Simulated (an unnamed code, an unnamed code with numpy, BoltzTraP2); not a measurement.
## MgO (Periclase): Seebeck coefficient, 300 K against p-type doping, fitted and tested on a withheld row

The database entry behind the starting cell differs from later determinations by our own check (about 0.1 % long), so it need not match the best structure at ambient conditions.

System: MgO (Periclase), 1 Mg and 1 O in the cell, space group Fm-3m. Cell as run: a = 2.982, b = 2.982, c = 2.982 Å, angles 60.0, 60.0, 60.0°, 2 atoms. From the study “Band extrema and thermoelectric coefficients of MgO (Periclase)”.

Method: DFT PBEsol, scalar-relativistic, plane waves, PAW (unnamed code). Settings shared by all rows: cutoff 420 eV, Gaussian occupations. Semilocal functionals usually give gaps that are too small, and light masses that are too light along with them. Without spin–orbit coupling the valence top is threefold; the coupling would split off one band and change the heavy-hole masses.

Boltzmann transport in rigid bands with a constant relaxation time, without phonon drag. Mean of the diagonal.

The table, with one value held back:

| p-type doping (cm⁻³) | Seebeck coefficient, 300 K (μV/K) |
| --- | --- |
| 1.000e17 | 906.3 |
| 1.000e18 | 707.9 |
| 3.000e18 | 613.3 |
| 1.000e19 | 509.7 |
| 3.000e19 | 415.5 |
| 1.000e20 | ? |
| 3.000e20 | 223.2 |
| 1.000e21 | 134.3 |

**Question.** Fit the rows given and predict the Seebeck coefficient, 300 K at p-type doping = 1.000e20 cm⁻³.

**Law.** For a non-degenerate semiconductor the Seebeck coefficient moves by (k/e) ln 10 = 198 μV/K for each decade of carriers, a straight line in log10 n. Only rows with |S| over 200 μV/K (a picked bound, near the onset of degeneracy) and past any maximum of |S| are used. In symbols, S = c0 + c1 log10 n, with Seebeck coefficient, 300 K in μV/K.

**Fit.** Least squares on 6 rows: the means are 18.7385 for log10 n and 562.65 for the value; the sums about the means are Sxx = 7.27229 and Sxy = -1430.6. So c1 = Sxy/Sxx = -196.719 and c0 = 562.65 − c1 × 18.7385 = 4248.87.

| p-type doping (cm⁻³) | log10 n | computed | fit | computed − fit |
| --- | --- | --- | --- | --- |
| 1.000e17 | 17 | 906.3 | 904.65 | 1.65 |
| 1.000e18 | 18 | 707.9 | 707.93 | -0.03 |
| 3.000e18 | 18.477 | 613.3 | 614.09 | -0.79 |
| 1.000e19 | 19 | 509.7 | 511.21 | -1.51 |
| 3.000e19 | 19.477 | 415.5 | 417.37 | -1.87 |
| 3.000e20 | 20.477 | 223.2 | 220.66 | 2.54 |

The slope is -197 μV/K a decade, 99 % of the non-degenerate 198.

**Prediction.** At p-type doping = 1.000e20 cm⁻³, log10 n = 20, so the law predicts 314.49 μV/K. The computed value is 313.3 μV/K, 1.19 below the prediction (0.4 % of it). The row lies between fitted rows, so this is an interpolation. The miss is smaller than the rms residual of the fit, 1.61.

Wall times in the study that this comes from, which may hold more runs than are used here (unnamed code, PBEsol, MgO, 2 atoms, cutoff 420 eV), all on 4 threads of Arm Neoverse V2, shared host:

| run | k-mesh | dense mesh | wall time |
| --- | --- | --- | --- |
| SCF | 8×8×8 | – | 0.29 s |
| SCF | 10×10×10 | – | 0.42 s |
| SCF, dense-mesh levels and bands, from a saved state | 10×10×10 | 24×24×24 | 1.4 s |
| SCF and states at listed k-points, from a saved state | 10×10×10 | – | 0.66 s |

[Hosts, paths, dates, database ids (printed as entryN), source tags and the programs' standing remarks are cut or masked in the printed files.]
